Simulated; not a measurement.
# Bi_Sr (+1) in a 54-atom cell of SrO (Fm-3m)

How does the lattice of SrO (Fm-3m) respond to Bi_Sr at charge +1, and which states lie at the filling edge? The model is a cell of 54 host atoms with 1 Sr taken out and 1 Bi put in.

Main program and level: unnamed code; plane-wave PAW DFT, r2SCAN; relaxation and single points of a defect supercell at fixed charge in a uniform background.

## Step 1: The structure

The cell holds 54 atoms: 26 Sr, 27 O and 1 Bi. Cell: a = 10.947 Å, b = 10.947 Å, c = 10.947 Å, α = 60.0°, β = 60.0°, γ = 60.0°. It derives from SrO (space group Fm-3m). Nearest the centre at fractional (0.500, 0.500, 0.500): Bi27 at 0.00 Å, O30 at 2.58 Å, O36 at 2.58 Å, O52 at 2.58 Å, O48 at 2.58 Å, O46 at 2.58 Å, O34 at 2.58 Å, Sr11 at 3.65 Å. The cell carries charge +1.

As a file:

```xyz
54
Lattice="0.0000 7.7404 7.7404 7.7404 0.0000 7.7404 7.7404 7.7404 0.0000" Properties=species:S:1:pos:R:3 pbc="T T T"
Sr    2.5801    2.5801    2.5801
O     0.0000    0.0000    0.0000
Sr    5.1603    5.1603    2.5801
O     2.5801    2.5801    0.0000
Sr    7.7404    7.7404    2.5801
O     5.1603    5.1603    0.0000
Sr    5.1603    2.5801    5.1603
O     2.5801    0.0000    2.5801
Sr    7.7404    5.1603    5.1603
O     5.1603    2.5801    2.5801
Sr   10.3205    7.7404    5.1603
O     7.7404    5.1603    2.5801
Sr    7.7404    2.5801    7.7404
O     5.1603    0.0000    5.1603
Sr   10.3205    5.1603    7.7404
O     7.7404    2.5801    5.1603
Sr   12.9007    7.7404    7.7404
O    10.3205    5.1603    5.1603
Sr    2.5801    5.1603    5.1603
O     0.0000    2.5801    2.5801
Sr    5.1603    7.7404    5.1603
O     2.5801    5.1603    2.5801
Sr    7.7404   10.3205    5.1603
O     5.1603    7.7404    2.5801
Sr    5.1603    5.1603    7.7404
O     2.5801    2.5801    5.1603
Bi    7.7404    7.7404    7.7404
O     5.1603    5.1603    5.1603
Sr   10.3205   10.3205    7.7404
O     7.7404    7.7404    5.1603
Sr    7.7404    5.1603   10.3205
O     5.1603    2.5801    7.7404
Sr   10.3205    7.7404   10.3205
O     7.7404    5.1603    7.7404
Sr   12.9007   10.3205   10.3205
O    10.3205    7.7404    7.7404
Sr    2.5801    7.7404    7.7404
O     0.0000    5.1603    5.1603
Sr    5.1603   10.3205    7.7404
O     2.5801    7.7404    5.1603
Sr    7.7404   12.9007    7.7404
O     5.1603   10.3205    5.1603
Sr    5.1603    7.7404   10.3205
O     2.5801    5.1603    7.7404
Sr    7.7404   10.3205   10.3205
O     5.1603    7.7404    7.7404
Sr   10.3205   12.9007   10.3205
O     7.7404   10.3205    7.7404
Sr    7.7404    7.7404   12.9007
O     5.1603    5.1603   10.3205
Sr   10.3205   10.3205   12.9007
O     7.7404    7.7404   10.3205
Sr   12.9007   12.9007   12.9007
O    10.3205   10.3205   10.3205
```

Screening for the image-charge correction: ε∞ = 3.86, ε0 = 21.43, computed on the host (DFPT, PBEsol, on the r2SCAN cell), and a cell off the functional's own equilibrium shifts the ionic part.

The cell's shortest repeat is 10.9 Å.

## Step 2: Relaxation, r2SCAN

Each atom starts 0.05 Å or so off its site in a random direction: a symmetric start keeps its symmetry, and would miss off-centre moves and Jahn–Teller distortions. Forces are taken at one point at (¼, ¼, ¼). The cell holds 1 electron fewer than the neutral one, with a uniform background that keeps it neutral on the whole.

qp1.relax/input.yaml

```yaml
crystal:
  lattice:
    - [0.0, 2.58013597, 2.58013597]
    - [2.58013597, 0.0, 2.58013597]
    - [2.58013597, 2.58013597, 0.0]
  atoms:
    - { symbol: Sr, position: [0.5, 0.5, 0.5] }
    - { symbol: O, position: [0.0, 0.0, 0.0] }
  supercell: [3, 3, 3]
  defects: [{ substitution: { at: 26, symbol: Bi } }]
total_charge: 1
basis:
  ecutwfc: 500
  xc_grid: 2
hamiltonian:
  xc: r2scan
  pseudopotentials: { kind: paw, paw: { folder: soft_1 } }
kpoints:
  mp_grid: { grid: [1, 1, 1], shift: [0.25, 0.25, 0.25] }
scf:
  occupations: { method: fixed }
  max_iter: 100
output:
  forces: true
  charged_corrections: { epsilon: 3.86, static_epsilon: 21.43 }
relax:
  f_tol: 0.02
  max_steps: 80
  random_displacement: { amplitude: 0.05, seed: 6957 }
checkpoint:
  write: "../qp1.relax.run"
  compress: false
  write_wavefunctions: true
  write_every: 100000
```

Command:

```
$ dft run input.yaml --threads 4 --pin off --max-ram 15073MiB --backend cpu --events-out ev --progress --plain --runs-dir out
```

Numbers of over 12 decimals in the logs are rounded to 6 here.

What it wrote:

```text
[... repeated set-up lines and file paths are left out, and long positions are rounded to six places ...]
Engine: dft, x86_64-unknown-linux-gnu
Pseudopotentials: kind: paw
Pseudopotential: Sr, paw, valence charge 10, recommended cutoff 500 eV (meta_gga), soft_1/Sr.paw
Pseudopotential: O, paw, valence charge 6, recommended cutoff 500 eV (meta_gga), soft_1/O.paw
Pseudopotential: Bi, paw, valence charge 15, recommended cutoff 500 eV (meta_gga), soft_1/Bi.paw
Functional definition: r2SCAN
  parameter k0 = 0.174
  parameter k1 = 0.065
  parameter a1 = 4.9479
  exchange = r2scan_x(k0 = k0, k1 = k1, a1 = a1)
  correlation = r2scan_c
Crystal: 54 atoms, lattice volume = 927.516 Å³
Basis set: ecut = 500 eV, 23505 PW (Γ), exchange–correlation on 160×160×160 points (8 copies of the dense FFT grid, shifted against one another)
Bands: 272, of which v1, the nominal top of the filled ones, is band 218 counted from 1 (217 counted from 0)
Symmetry: 1 space group operations
k-points: 1
Non-local potential: Sr, projectors of the file, l = 0: 3, l = 1: 2, l = 2: 2
Non-local potential: O, projectors of the file, l = 0: 2, l = 1: 2, l = 2: 1
Non-local potential: Bi, projectors of the file, l = 0: 2, l = 1: 2, l = 2: 2, l = 3: 1
PAW form: soft (Blöchl's): semilocal exchange-correlation on the pseudo side does not see the compensation charge
PAW frozen core: Sr, regenerated for the run's functional (the file was generated under x = pbe(κ = 0.804, μ = 0.219515), c = pbe(β = 0.066725))
PAW frozen core: O, regenerated for the run's functional (the file was generated under x = pbe(κ = 0.804, μ = 0.219515), c = pbe(β = 0.066725))
PAW frozen core: Bi, regenerated for the run's functional (the file was generated under x = pbe(κ = 0.804, μ = 0.219515), c = pbe(β = 0.066725))
PAW one-centre angular grid: Sr, 302 points (default); XC on 160 Gauss nodes
PAW one-centre angular grid: O, 302 points (default); XC on 160 Gauss nodes
PAW one-centre angular grid: Bi, 590 points (default); XC on 160 Gauss nodes
Initial density: superposition of atomic densities (chi_scale 0.1, normalization cell, long waves kept (reshape's long-wave potential 0.22 eV rms))
Initial wavefunctions: pseudopotential atomic-orbital guess
Functional: x = r2scan, c = r2scan; τ floored in thin density (d = 2e-4 eV/Å³)
SCF iter   1: F=—  HF=-120299.838084 eV  |F-HF|=—  |Δ(HF+E_count)|=         —  Δρ=7.13e-2  dr2=5.51e1  dr2_τ=2.00e0  ethr=3.10e-3  ⟨swp⟩=15.0  Hψ=1580  notcnv=0  defer=53
preconditioner: auto → Resta (q_TF=auto, 2.406 Å⁻¹)  ε∞=3.2  [insulator: Δε(μ)=1.787 eV  Ē_g=16.207 eV  n_scr=228 (ndim 8)  ℏωp=23.9 eV  f_vac=0.000  ε∞_Penn≈3.2]
SCF iter   2: F=—  HF=-120294.411294 eV  |F-HF|=—  |Δ(HF+E_count)|=    5.43e0  Δρ=3.05e-2  dr2=1.35e1  dr2_τ=1.19e0  ethr=3.10e-3  ⟨swp⟩=7.0  Hψ=585  notcnv=0  defer=50
SCF iter   3: F=—  HF=-120293.453714 eV  |F-HF|=—  |Δ(HF+E_count)|=   9.58e-1  Δρ=1.64e-2  dr2=2.80e0  dr2_τ=2.25e-1  ethr=3.09e-3  ⟨swp⟩=6.0  Hψ=392  notcnv=0  defer=50
SCF iter   4: F=—  HF=-120293.819372 eV  |F-HF|=—  |Δ(HF+E_count)|=   3.66e-1  Δρ=4.82e-3  dr2=1.77e-1  dr2_τ=1.51e-2  ethr=6.41e-4  ⟨swp⟩=8.0  Hψ=527  notcnv=0  defer=52
SCF iter   5: F=—  HF=-120293.881551 eV  |F-HF|=—  |Δ(HF+E_count)|=   6.22e-2  Δρ=3.13e-3  dr2=8.05e-2  dr2_τ=9.00e-3  ethr=4.06e-5  ⟨swp⟩=4.0  Hψ=418  notcnv=0  defer=52
SCF iter   6: F=—  HF=-120293.868714 eV  |F-HF|=—  |Δ(HF+E_count)|=   1.28e-2  Δρ=8.95e-4  dr2=6.34e-3  dr2_τ=6.56e-4  ethr=1.85e-5  ⟨swp⟩=4.0  Hψ=416  notcnv=0  defer=52
SCF iter   7: F=—  HF=-120293.870585 eV  |F-HF|=—  |Δ(HF+E_count)|=   1.87e-3  Δρ=2.84e-4  dr2=6.57e-4  dr2_τ=6.73e-5  ethr=1.45e-6  ⟨swp⟩=3.0  Hψ=461  notcnv=0  defer=52
SCF iter   8: F=—  HF=-120293.870605 eV  |F-HF|=—  |Δ(HF+E_count)|=   1.98e-5  Δρ=1.35e-4  dr2=1.19e-4  dr2_τ=1.66e-5  ethr=1.51e-7  ⟨swp⟩=2.0  Hψ=415  notcnv=0  defer=52
SCF iter   9: F=—  HF=-120293.870609 eV  |F-HF|=—  |Δ(HF+E_count)|=   4.40e-6  Δρ=4.13e-5  dr2=1.17e-5  dr2_τ=7.08e-7  ethr=2.72e-8  ⟨swp⟩=2.0  Hψ=402  notcnv=0  defer=52
SCF iter  10: F=-120293.870610 eV  HF=-120293.870611 eV  |F-HF|=9.62e-7  |Δ(HF+E_count)|=   1.55e-6  Δρ=1.47e-5  dr2=1.66e-6  dr2_τ=1.78e-7  ethr=2.29e-9  ⟨swp⟩=4.0  Hψ=793  notcnv=0
SCF 1 converged in 10 iterations: F = -120293.870610 eV  dr2 = 1.66e-6
  greatest PAW one-centre occupation: 0.990 electrons in one spin orbital (limit 2), on the Bi atom at site 26 (counted from 0), in its partial waves of l = 2
relax step   1: F+E_penalty+E_count = -120293.87061007 eV  Δ(F+E_penalty+E_count) = +0.000e0 eV  max|allowed force component| = 1.058e0 eV/Å  Δτ_max = 0.0000 Å  (10 SCF iters, dr2 threshold 1.00e-5 eV, accepted)
[... the SCF cycles and remarks between the steps are left out from here to the last step ...]
relax step   2: F+E_penalty+E_count = -120293.69072096 eV  Δ(F+E_penalty+E_count) = +1.799e-1 eV  max|allowed force component| = 1.210e0 eV/Å  Δτ_max = 0.1948 Å  (7 SCF iters, dr2 threshold 7.00e-5 eV, rejected (line search))
relax step   3: F+E_penalty+E_count = -120294.55150597 eV  Δ(F+E_penalty+E_count) = -6.809e-1 eV  max|allowed force component| = 3.202e-1 eV/Å  Δτ_max = 0.0966 Å  (10 SCF iters, accepted)
relax step   4: F+E_penalty+E_count = -120294.65799534 eV  Δ(F+E_penalty+E_count) = -1.065e-1 eV  max|allowed force component| = 1.558e-2 eV/Å  Δτ_max = 0.0506 Å  (7 SCF iters, dr2 threshold 6.41e-6 eV, accepted)
iter 1 solved again at ethr=2.37e-10 eV; its pass at ethr=3.10e-3 eV (dr2=1.04e-6 eV) is discarded
SCF iter   1: F=—  HF=-120294.657995 eV  |F-HF|=—  |Δ(HF+E_count)|=         —  Δρ=1.50e-5  dr2=1.03e-6  dr2_τ=1.57e-7  ethr=2.37e-10  ⟨swp⟩=1.0  Hψ=692  notcnv=0  defer=47
SCF iter   2: F=—  HF=-120294.657995 eV  |F-HF|=—  |Δ(HF+E_count)|=   4.64e-7  Δρ=8.28e-6  dr2=3.47e-7  dr2_τ=4.65e-8  ethr=2.37e-10  ⟨swp⟩=2.0  Hψ=308  notcnv=0  defer=47
SCF iter   3: F=—  HF=-120294.657996 eV  |F-HF|=—  |Δ(HF+E_count)|=   3.30e-7  Δρ=5.07e-6  dr2=2.01e-7  dr2_τ=2.40e-8  ethr=7.96e-11  ⟨swp⟩=2.0  Hψ=414  notcnv=0  defer=47
SCF iter   4: F=-120294.657996 eV  HF=-120294.657996 eV  |F-HF|=1.31e-10  |Δ(HF+E_count)|=  5.82e-10  Δρ=8.41e-7  dr2=6.72e-9  dr2_τ=4.13e-10  ethr=2.29e-11  ⟨swp⟩=3.0  Hψ=989  notcnv=0
SCF 5 converged in 4 iterations: F = -120294.657996 eV  dr2 = 6.72e-9
relax step   5: F+E_penalty+E_count = -120294.65799557 eV  Δ(F+E_penalty+E_count) = -2.303e-7 eV  max|allowed force component| = 1.551e-2 eV/Å  Δτ_max = 0.0000 Å  (4 SCF iters, accepted)
NSCF: frozen V_eff on 1 k-points
the band table was solved once a step of the walk had ended and its energy, with any forces and stress, was formed, with the checks that follow a solve (1393 applications of the Hamiltonian). They found nothing against the state; [...]
iter 1 solved again at ethr=1.58e-12 eV; its pass at ethr=3.10e-3 eV (dr2=6.90e-9 eV) is discarded
SCF iter   1: F=—  HF=-120294.657996 eV  |F-HF|=—  |Δ(HF+E_count)|=         —  Δρ=8.44e-7  dr2=6.74e-9  dr2_τ=4.15e-10  ethr=1.58e-12  ⟨swp⟩=2.0  Hψ=973  notcnv=0
SCF iter   2: F=-120294.657996 eV  HF=-120294.657996 eV  |F-HF|=4.51e-10  |Δ(HF+E_count)|=  6.40e-10  Δρ=4.69e-7  dr2=2.25e-9  dr2_τ=1.24e-10  ethr=1.55e-12  ⟨swp⟩=3.0  Hψ=648  notcnv=0
SCF 6 converged in 2 iterations: F = -120294.657996 eV  dr2 = 2.25e-9
NSCF: frozen V_eff on 1 k-points
the band table was solved once a step of the walk had ended and its energy, with any forces and stress, was formed, with the checks that follow a solve (953 applications of the Hamiltonian). They found nothing against the state; [...]
SCF converged after 2 iterations
Free energy (F): -120294.657996 eV
Harris-Foulkes:  -120294.657996 eV  (|F-HF|=4.51e-10)
Internal energy: -120294.657996 eV  (E = F + TS)
E sigma→0 (E₀):  -120294.657996 eV
Fermi energy:    7.961077 eV
--- Per-component energies (eV) ---
  E_band       = -1936.303573
  E_kinetic    = 10945.636103
  E_local      = -24680.067711  (includes V_loc(G=0)·N_el)
  E_nonlocal   = 7848.516895
  E_hartree    = 6777.686716
  E_xc         = -6394.222238
  E_vxc        = -7403.744989  (∫ρ·V_xc dr)
  E_paw        = -85630.481202  (= ΣΔE_a)
  E_vpaw       = -2628.505377  (= ΣTr[D̂ρ^β])
  E_aug_tail   = 0.007437  (compensation charges beyond the density's cutoff)
  E_vtau       = 426.480779  (kinetic-family band-sum trace: ∫τ·v_τ [+ j·A + Jᵃ·Aᵃ] dr)
  E_ewald      = -29157.950006
  E_core_change = -3.783990  (= ΣΔE_core)
  E_smearing   = -0.000000  (= −TS)
  E_closure    = -0.000000  (closes the sum)
  E_deformation_potential = 18.554476  (in the stress; not in F)
  Σ components = -120294.657996   (vs F -120294.657996, Δ=0.00e0)
--- Forces (eV/Å), atoms counted from 1 ---
  atom   1  Sr    -0.00427384     0.00341529    -0.00025211
  atom   2  O     -0.00271369    -0.00469076     0.00478853
  [... 6 atoms left out ...]
  atom   9  Sr    -0.00338542    -0.00105666    -0.00045108
  [... 1 atom left out ...]
  atom  11  Sr    -0.00272082     0.00133411    -0.00213234
  [... 3 atoms left out ...]
  atom  15  Sr     0.00289670    -0.00420107    -0.00058214
  [... 11 atoms left out ...]
  atom  27  Bi     0.00240323     0.00093893    -0.00644503
  [... 2 atoms left out ...]
  atom  30  O      0.01550655     0.01037527     0.00377054
  [... 3 atoms left out ...]
  atom  34  O      0.01194869     0.00927191     0.01487004
  [... 1 atom left out ...]
  atom  36  O     -0.00615611    -0.00739397    -0.01320859
  [... 9 atoms left out ...]
  atom  46  O      0.00834327     0.01452561     0.01432249
  [... 1 atom left out ...]
  atom  48  O     -0.01174102    -0.00713678    -0.01128487
  [... 3 atoms left out ...]
  atom  52  O     -0.01127160    -0.00982588    -0.00643153
  [... 2 atoms left out ...]
  max |Σ_I F_I| component: 6.96e-4 eV/Å
--- Charged-cell corrections in eV (Makov–Payne, q = +1.000 e, ε = 21.430) ---
  F (periodic)     = -120294.657996  (uncorrected; the corrections below are reported, never added to it)
  E_corr1          = +0.099502  (monopole, q²α_M/2εL)
  F Makov-Payne    = -120294.558494  (F + E_corr1; no measured alignment; for a localised charge, not one spread in a band: unchecked)
  no potential alignment in this run, which stands beside a crystal: run the host's input off dft write-host-input, and read the two finished runs by dft place-levels (neither reads a slab, a wire or a sheet, whose cell leaves a vacuum)
--- Band table (eV) ---
  k-point 0: bands = ["-25.7774", "-25.7269", "-25.7221", "-25.7197", [... 264 left out ...] "15.6397", "15.7257", "15.7264", "15.8086"]
--- Relaxed structure (5 steps of the walk, 4 accepted, 0 SCFs on fresh bases) ---
  F+E_penalty+E_count = -120294.65799557 eV   max|allowed force component| = 1.551e-2 eV/Å
  atoms:
    - { symbol: Sr, position: [0.166780, 0.166884, 0.166856] }
    - { symbol: O, position: [-0.000264, -0.000311, 0.000304] }
    [... 6 atoms left out ...]
    - { symbol: Sr, position: [0.166122, 0.499819, 0.500123] }
    [... 1 atom left out ...]
    - { symbol: Sr, position: [0.166103, 0.499867, 0.833962] }
    [... 3 atoms left out ...]
    - { symbol: Sr, position: [0.166055, 0.833940, 0.499963] }
    [... 11 atoms left out ...]
    - { symbol: Bi, position: [0.500926, 0.500130, 0.499464] }
    [... 2 atoms left out ...]
    - { symbol: O, position: [0.339410, 0.339021, 0.660764] }
    [... 3 atoms left out ...]
    - { symbol: O, position: [0.339859, 0.660220, 0.339590] }
    [... 1 atom left out ...]
    - { symbol: O, position: [0.340085, 0.660085, 0.659930] }
    [... 9 atoms left out ...]
    - { symbol: O, position: [0.659992, 0.340136, 0.340055] }
    [... 1 atom left out ...]
    - { symbol: O, position: [0.659887, 0.340221, 0.659495] }
    [... 3 atoms left out ...]
    - { symbol: O, position: [0.659237, 0.659005, 0.340769] }
    [... 2 atoms left out ...]
```

Elapsed: 2.6 min, on 4 threads of Intel Xeon Platinum 8259CL at 2.50GHz (Skylake/Cascade Lake), shared host; peak memory 2.3 GiB; 9.4 min of CPU time.

Relaxation path:

```
step  energy less that of the first step (eV)  largest force component (eV/Å)
   1                                   0.0000                          1.0581
   2                                   0.1799                          1.2097
   3                                  -0.6809                          0.3202
   4                                  -0.7874                          0.0156
   5                                  -0.7874                          0.0155
```

Relaxation step 2 was tried and not accepted.

The atoms that moved most (Å, from the sites as typed, ahead of the random displacement):

```
atom      dx      dy      dz  length
 O52  -0.001   0.000  -0.116   0.116
 O48  -0.001  -0.108   0.002   0.108
 O46   0.106   0.000   0.002   0.106
 O36  -0.102   0.000   0.002   0.102
 O34   0.000   0.099   0.002   0.099
 O30  -0.001   0.001   0.092   0.092
Sr45   0.000   0.011   0.009   0.014
 O18  -0.007   0.007   0.008   0.012
```

The largest force component ends at 0.0155 eV/Å, within the tolerance of 0.02 eV/Å. The energy fell by 0.79 eV, counted from the randomly displaced start.

Neighbours of Bi27 at the end:

```
atom  distance (Å)
 O52         2.455
 O48         2.469
 O46         2.472
 O36         2.480
 O34         2.484
 O30         2.497
Sr43         3.653
Sr45         3.655
Sr33         3.655
Sr31         3.656
Sr39         3.656
Sr29         3.658
Sr25         3.659
Sr15         3.660
Sr21         3.661
Sr23         3.661
```

[end of part 1 of 2]

[Logs are printed without paths, hosts, clocks, repeated set-up lines and the standing remarks that a program may print on its own settings, such as how far it seeks lower states.]

[Hosts, paths, dates, database ids (printed as entryN), source tags and the programs' standing remarks are cut or masked in the printed files.]

[A defect's name tells the site on which it was built; relaxed atoms can leave that site.]

[For some hosts the program warned that the k-mesh of the response run may be too coarse for force constants and the static dielectric constant; such warnings are not shown here.]
